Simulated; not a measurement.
# TlS (Pm-3m): phonons and vibrational spectra, part 2 of 2

How does TlS (Pm-3m) vibrate, and is this structure a minimum?

DFT LDA, scalar-relativistic, plane waves, norm-conserving pseudopotentials.

So far. Step 4 (Relaxing to small forces for the phonons): The forces vanish by symmetry and the pressure is 0.008 GPa, within the tolerances set. The cell now holds 20.99 Å³/atom. Step 5 (Modes at Γ): Before it was imposed, the acoustic sum rule was missed by 2.2e-5 eV/Å². Small misses are needed for a sound result but don't prove that mesh and cutoff are converged. The lowest optical mode is real, 64.5 cm⁻¹. The relaxed cell has a = 3.475 Å (conventional setting).

**6. Phonons on a q mesh**

Stability and thermal properties need the whole zone. Linear response on a 4×4×4 q mesh gives force constants as far as a supercell of that size would.

input.yaml

```yaml
crystal:
  lattice:
    - [3.4754270831, 0.0, 0.0]
    - [0.0, 3.4754270831, 0.0]
    - [0.0, 0.0, 3.4754270831]
  atoms:
    - { symbol: Tl, position: [0.5, 0.5, 0.5] }
    - { symbol: S, position: [0.0, 0.0, 0.0] }
kpoints:
  mp_grid: { grid: [12, 12, 12] }
hamiltonian:
  xc: lda
  pseudopotentials: { kind: nc }
scf:
  occupations: { method: methfessel_paxton, width: 0.15 }
output:
  eigenvalues: true
phonons:
  method: dfpt
  qmesh: [4, 4, 4]
  temperatures: { t_max: 1000, t_step: 50 }
  qpath:
    path:
      - [[0.0, 0.0, 0.0], [0.0, 0.5, 0.0], [0.5, 0.5, 0.0], [0.0, 0.0, 0.0], [0.5, 0.5, 0.5], [0.0, 0.5, 0.0]]
      - [[0.5, 0.5, 0.5], [0.5, 0.5, 0.0]]
    npoints: 10
```

The run is started by

```
> dft run input.yaml --threads 4 --pin off --max-ram 7168MiB --backend cpu --events-out ev --progress --plain --runs-dir out
```

Output:

```text
[...]
Crystal: 2 atoms, lattice volume = 41.978 Å³
Basis set: ecut = 843.552974 eV, 2325 PW (Γ), exchange–correlation on 72×72×72 points (8 copies of the dense FFT grid, shifted against one another)
Bands: 14, of which v1, the nominal top of the filled ones, is band 10 counted from 1 (9 counted from 0)
Symmetry: 48 space group operations
k-points: 84 of 1728
[...]
SCF iter   1: F=—  HF=-1952.048578 eV  |F-HF|=—  |Δ(HF+E_count)|=         —  Δρ=1.80e-2  dr2=1.24e-1  ethr=3.10e-3  ⟨swp⟩=6.5  Hψ=7677  notcnv=0
[...]
SCF iter   8: F=-1952.009065 eV  HF=-1952.009065 eV  |F-HF|=4.55e-13  |Δ(HF+E_count)|=  1.07e-11  S|Δr|=    0.00e0  Δρ=2.24e-8  dr2=1.12e-13  ethr=1.00e-12  ⟨swp⟩=9.2  Hψ=7472  notcnv=0
SCF 1 converged in 8 iterations: F = -1952.009065 eV  dr2 = 1.12e-13
phonons: the bands overlap, so this run is a metal and interpolates without the dipole-dipole term. If the crystal is really an insulator or semiconductor, its LO-TO splitting is missing
NSCF: frozen V_eff on 84 k-points
WARN: eigensolver did not converge in 17 slots of this pass, the one above among them; of largest residual over every band (k=75): 1 band(s) unlocked (lowest unlocked band 13, counted from 0; max residual 3.66e-2 eV among the unlocked bands, 3.66e-2 eV over every band); of lowest unlocked band (k=1): band 13
[...]
DFPT response loops at q = (0, 0, 0) (fractional): preconditioner auto → Kerker (q_TF=auto, 2.391 Å⁻¹) (partly filled bands, converged f_vac=0.000); β = 1.00, the filter's whole step (`scf.mixing.beta` (0.50) is not read by the response loops under this deck's `scf.mixing.preconditioner`; to damp them name `kerker` or `kerker_dos`, under which they read `scf.mixing.beta`, and type it under 1.00, their step now; both keys bind the ground state too); Broyden in place of MSR1
[...]
SCF converged after 8 iterations
[...]
Free energy (F): -1952.009065 eV
[...]
Internal energy: -1952.008044 eV  (E = F + TS)
E sigma→0 (E₀):  -1952.008810 eV
Entropy (-TS):   -0.001021 eV (-0.510 meV/atom)
Fermi energy:    9.698685 eV
[...]
--- Band table (eV; the first three rows and the last of 84) ---
  k-point 0: bands = [... 6 lower, 5.7504, 8.4466, 8.4466, 8.4466, 16.3605, 16.3605, 19.5646, 19.5646]
  k-point 1: bands = [... 6 lower, 5.4450, 8.5166, 8.5166, 8.6265, 16.3841, 16.4735, 19.2328, 19.2328]
  k-point 2: bands = [... 6 lower, 4.7354, 8.7156, 8.7156, 9.0294, 16.2982, 16.4517, 18.4427, 18.4427]
  k-point 83: bands = [... 6 lower, 7.7564, 7.7731, 7.7731, 7.7731, 10.6815, 10.6815, 10.6815, 26.1074]
--- Phonons (Γ-DFPT): 2 representative perturbations + reference (Σ response iterations 4) ---
  ASR residual: 7.164e-5 → 0.000e0 eV/Å²; symmetrization residual: 1.541e-6 eV/Å²
  ASR residual per site (eV/Å²): 5.40e-5 7.16e-5
  Γ frequencies (cm⁻¹): 0.00 0.00 0.00 64.47 64.47 64.47
--- Phonons (arbitrary-q DFPT): 10 irreducible q on the 4×4×4 mesh ---
  q = [0.0000, 0.0000, 0.0000] (star 1, of the zone-centre solve; hermiticity 7.28e-6, symmetrization 5.65e-14): -0.00 -0.00 0.00 64.47 64.47 64.47
  q = [0.0000, 0.0000, 0.2500] (star 6, 4 solved perturbations in 1848 linear systems a pass and spin channel, the states on 588 of 1728 k-point pairs; hermiticity 4.94e-7, symmetrization 1.96e-12, the responses' own estimated error 7.2e-5 eV/Å²): -52.18 -52.18 24.35 24.35 64.47 141.98
[...]
q = [0.0000, 0.2500, -0.5000] (star 12, 6 solved perturbations on 588 of 1728 k-point pairs; hermiticity 6.76e-7, symmetrization 5.82e-14, the responses' own estimated error 7.0e-5 eV/Å²): -109.02 18.01 49.32 79.64 145.76 163.54
[...]
sum rule: each row above includes the acoustic sum rule's correction from the zone centre's row sums; it moved no ω² by more than (0.78 cm⁻¹)²
  mesh force constants: q→R imaginary residual 2.02e-18; ASR residual 7.164e-5 → 0.000e0 eV/Å²; symmetrization residual 1.554e-15 eV/Å²
  interpolated dispersion: 62 rows × 6 modes
  density of states and harmonic sums: on the 20×20×20 q-mesh, interpolated from the force constants of a 4×4×4 supercell (no non-analytic term)
  largest difference from the sums on the solved wave vectors: F 6.13e-2 eV, S 7.51e-5 and C_V 2.21e-5 eV/K
  zero-point energy: 0.029769 eV/cell   skipped modes (ω ≤ 0): 197, of them read as no rigid motion or as one in doubt: 194 (6.360e-1 modes/cell left out, lowest -129.75 cm⁻¹)   left out of the sums: 1.06e-1 of the cell's modes: C_V's classical limit lies that fraction below 3 k_B per atom; for a crystal, a wire or a layer, F and S can be off by more, and a phonons.interpolated_qmesh denser along its periods is the remedy for the sampling
```

The job ended after 5.9 min (4 threads of Arm Neoverse V2, shared host; peak memory 3.1 GiB).

This step gave:

```yaml
sum_rule_residual_before_enforcement: 7.16e-5 eV/Å²
lowest_frequency_on_the_path: -129.8 cm⁻¹
highest_frequency_on_the_path_or_at_a_solved_wavevector: 195.8 cm⁻¹
lowest_mode_on_the_q_mesh_acoustic_modes_at_gamma_apart: -129.8 cm⁻¹
```

Frequencies (cm⁻¹) solved at each irreducible wavevector; negative means imaginary. Frequencies by wavevector, by row:

```tsv
q in reciprocal lattice units	star	mode 1	mode 2	mode 3	mode 4	mode 5	mode 6
0 0 0	1	0	0	0	64.5	64.5	64.5
0 0 0.25	6	-52.2	-52.2	24.4	24.4	64.5	142
0 0 -0.5	3	-50.2	-50.2	25.6	25.6	89.5	147.3
0 0.25 0.25	12	-104.8	20.3	48.5	67.6	118	156.6
0 0.25 -0.5	12	-109	18	49.3	79.6	145.8	163.5
0 -0.5 -0.5	3	-129.8	-12.3	65.8	65.8	195.8	195.8
0.25 0.25 0.25	8	51.9	51.9	62.8	114.1	148.2	148.2
0.25 0.25 -0.5	12	46.1	55.8	75.1	131.1	133.1	167.4
0.25 -0.5 -0.5	6	52.4	69	69	134.1	183	183
-0.5 -0.5 -0.5	1	72.4	72.4	72.4	183.8	183.8	183.8
```

Interpolated from a 4×4×4 q mesh. The phonon branches at the labelled points (cm⁻¹):

```tsv
point	branch 1	branch 2	branch 3	branch 4	branch 5	branch 6
Γ	0	0	0	64	64	64
halfway	-52	-52	24	24	64	142
X	-50	-50	26	26	89	147
halfway	-109	18	49	80	146	164
M	-130	-12	66	66	196	196
halfway	-105	20	48	68	118	157
Γ	0	0	0	64	64	64
halfway	52	52	63	114	148	148
R	72	72	72	184	184	184
halfway	46	56	75	131	133	167
X	-50	-50	26	26	89	147
jump to R	72	72	72	184	184	184
halfway	52	69	69	134	183	183
M	-130	-12	66	66	196	196
```

The phonon branches as a text plot (rows in cm⁻¹):

```
    189 |             ****                    ***         *  ****
    175 |           **   ****              ***   ***       **
    162 |          **     *  *           ***      * **      *
    148 |   *******                     *          *  ****
    135 |                  ** *        * **         *        *
    121 |          *         * *
    108 |  *                         ** *            *
     94 | *    ****           * *                       **
     80 |     *   ***          *    *  *            ****
     67 |*  **       ********** ****    ************  *   *******
     53 | *         **    **** * * * ******        ***      **
     40 |  *      **          * *   ****            ****
     26 | * ********         ****  **                 ****    **
     13 |*          **   ****    * *
     -1 |*            *          **                             *
    -14 | *            **                                     *
    -28 |  *     *              *
    -42 |                                               *
    -55 |   ******             *                         *
    -69 |
    -82 |         *           *
    -96 |          *                                           *
   -109 |                  ***
   -123 |           *******                                     *
         Γ      X      M          Γ            R        X|R     M
```

Tetrahedra on a 20×20×20 mesh, mean over bins of 5 cm-1. Interpolated from a 4×4×4 q mesh. Table of phonon density of states by wavenumber; read off at these points:

wavenumber (cm⁻¹), phonon density of states (1/cm⁻¹/cell) and a bar:
```
     -132     0.0000 
     -122     0.0035 #
     -112     0.0048 ##
     -108     0.0051 ##
      -98     0.0058 ##
      -88     0.0058 ##
      -78     0.0057 ##
      -72     0.0058 ##
      -62     0.0070 ###
      -52     0.0067 ###
      -42     0.0055 ##
      -32     0.0043 ##
      -28     0.0040 ##
      -18     0.0037 ##
       -8     0.0044 ##
        2     0.0051 ##
       12     0.0089 ####
       18     0.0150 ######
       28     0.0518 #####################
       38     0.0386 ################
       48     0.0463 ###################
       52     0.0475 ###################
       62     0.0518 #####################
       68     0.0745 ##############################
       72     0.0743 ##############################
       82     0.0229 #########
       92     0.0104 ####
       98     0.0098 ####
      108     0.0097 ####
      118     0.0102 ####
      128     0.0110 ####
      138     0.0139 ######
      142     0.0149 ######
      152     0.0356 ##############
      162     0.0325 #############
      172     0.0368 ###############
      178     0.0395 ################
      188     0.0109 ####
      198     0.0001
```

The partial phonon density of states has structure finer than the step of the table below, so its rows give means over 10 cm⁻¹, whole bins alone (the curve runs from -139 to 211 cm⁻¹). Peaks (cm⁻¹: height): S -95.3: 0.00819, -62.3: 0.0112, 72.1: 0.012, 96.3: 0.0163, 122.7: 0.0226, 153.6: 0.0419, 171.2: 0.0400; Tl 25.8: 0.0534, 41.2: 0.0425, 69.9: 0.0815.

Phonopy on the run's constants, 17x17x17 mesh, Gaussian sigma 2.5 cm-1. Interpolated from a 4×4×4 q mesh. The partial phonon density of states by wavenumber; means over each step; values in 1/cm⁻¹/cell:

```tsv
wavenumber (cm⁻¹)	S	Tl
-130	0.00122	0
-120	0.00394	1.3e-6
-110	0.00650	1.0e-5
-100	0.00493	1.1e-5
-90	0.00435	6.9e-6
-80	0.00708	9.7e-6
-70	0.00722	1.4e-5
-60	0.00914	2.8e-5
-50	0.00643	3.8e-5
-40	0.00582	1.2e-4
-30	0.00369	2.1e-4
-20	0.00310	5.7e-4
-10	0.00170	0.00123
0	4.7e-4	9.0e-4
10	7.8e-4	0.00528
20	9.7e-4	0.0274
30	0.00190	0.0448
40	0.00286	0.0361
50	0.00434	0.0374
60	0.00744	0.0453
70	0.0102	0.0675
80	0.00816	0.0259
90	0.00600	0.00471
100	0.0109	3.5e-4
110	0.00321	7.6e-5
120	0.0147	1.3e-4
130	0.0134	1.3e-4
140	0.0108	1.3e-4
150	0.0302	2.5e-4
160	0.0312	3.8e-4
170	0.0356	4.3e-4
180	0.0319	3.8e-4
190	0.00905	1.4e-4
200	6.0e-4	8.8e-6
```

Second derivatives of the energy by pair, one row for each kind of neighbour of each atom listed. Each entry sums the pair over the periodic images of the supercell that the q mesh stands for, and in a polar crystal it holds the long-range dipole part too. Force constants by pair, by row:

```tsv
atom	neighbour	distance (Å)	third of the trace (eV/Å²)	along the pair's line (eV/Å²)
Tl1	itself	0	2.385	–
Tl1	S	3.01	-0.0452	-0.3059
Tl1	Tl	3.475	-0.2311	-1.007
Tl1	Tl	4.915	-0.0146	-0.1203
Tl1	S	5.763	0.0053	0.0369
Tl1	Tl	6.02	-0.0518	-0.1721
Tl1	Tl	6.951	-0.0192	-0.0523
S2	itself	0	1.77	–
S2	Tl	3.01	-0.0452	-0.3059
S2	S	3.475	-0.3394	-1.105
S2	S	4.915	0.0569	0.2027
S2	Tl	5.763	0.0053	0.0369
S2	S	6.02	0.0219	0.0937
S2	S	6.951	-0.0808	-0.4481
```

Symmetry leaves 10 wavevectors to solve. The lowest mode among them, the acoustic zeros apart, lies at q = (0, -0.5, -0.5) and is imaginary, 129.8i cm⁻¹, so the energy falls along it.

**7. What came out**

```yaml
space_group_after_relaxation_within_0p01_a: Pm-3m
volume_per_atom: 21.0 Å³
electronic_character: no gap on this mesh
highest_optical_mode_at_the_zone_centre_no_lo_to_term: 64.5 cm⁻¹
lowest_optical_zone_centre_mode: 64.5 cm⁻¹
lowest_mode_on_the_q_mesh_acoustic_modes_at_gamma_apart: -130 cm⁻¹
highest_frequency_on_the_path_or_at_a_solved_wavevector: 196 cm⁻¹
imaginary_modes_on_the_4x4x4_q_mesh: yes
```

Modes are clearly imaginary (beyond 10i cm⁻¹) at 5 of the 10 irreducible wavevectors, most at q = (0, -0.5, -0.5) (129.8i cm⁻¹), so this structure is not a minimum of the energy. The optical modes at Γ form one degenerate level at 64 cm⁻¹. The highest mode in this list at Γ, 64.5 cm⁻¹, is mostly motion of S (86 % of the kinetic energy). With no gap, or one that is small against the smearing, the frequencies hang on the k mesh and the smearing, most of all near Kohn anomalies. The phonon runs are without spin polarisation, although the cell has an odd electron count. Spin-orbit coupling is left out, which can matter for the heavy elements here. A phonon run warned that its eigensolver left some bands unconverged in a pass. These are harmonic frequencies at zero temperature: anharmonic shifts, linewidths and thermal expansion are left out.

[Logs are printed without paths, hosts, clocks, repeated set-up lines and the standing remarks that a program may print on its own settings, such as how far it seeks lower states.]

[Hosts, paths, dates, database ids (printed as entryN), source tags and the programs' standing remarks are cut or masked in the printed files.]
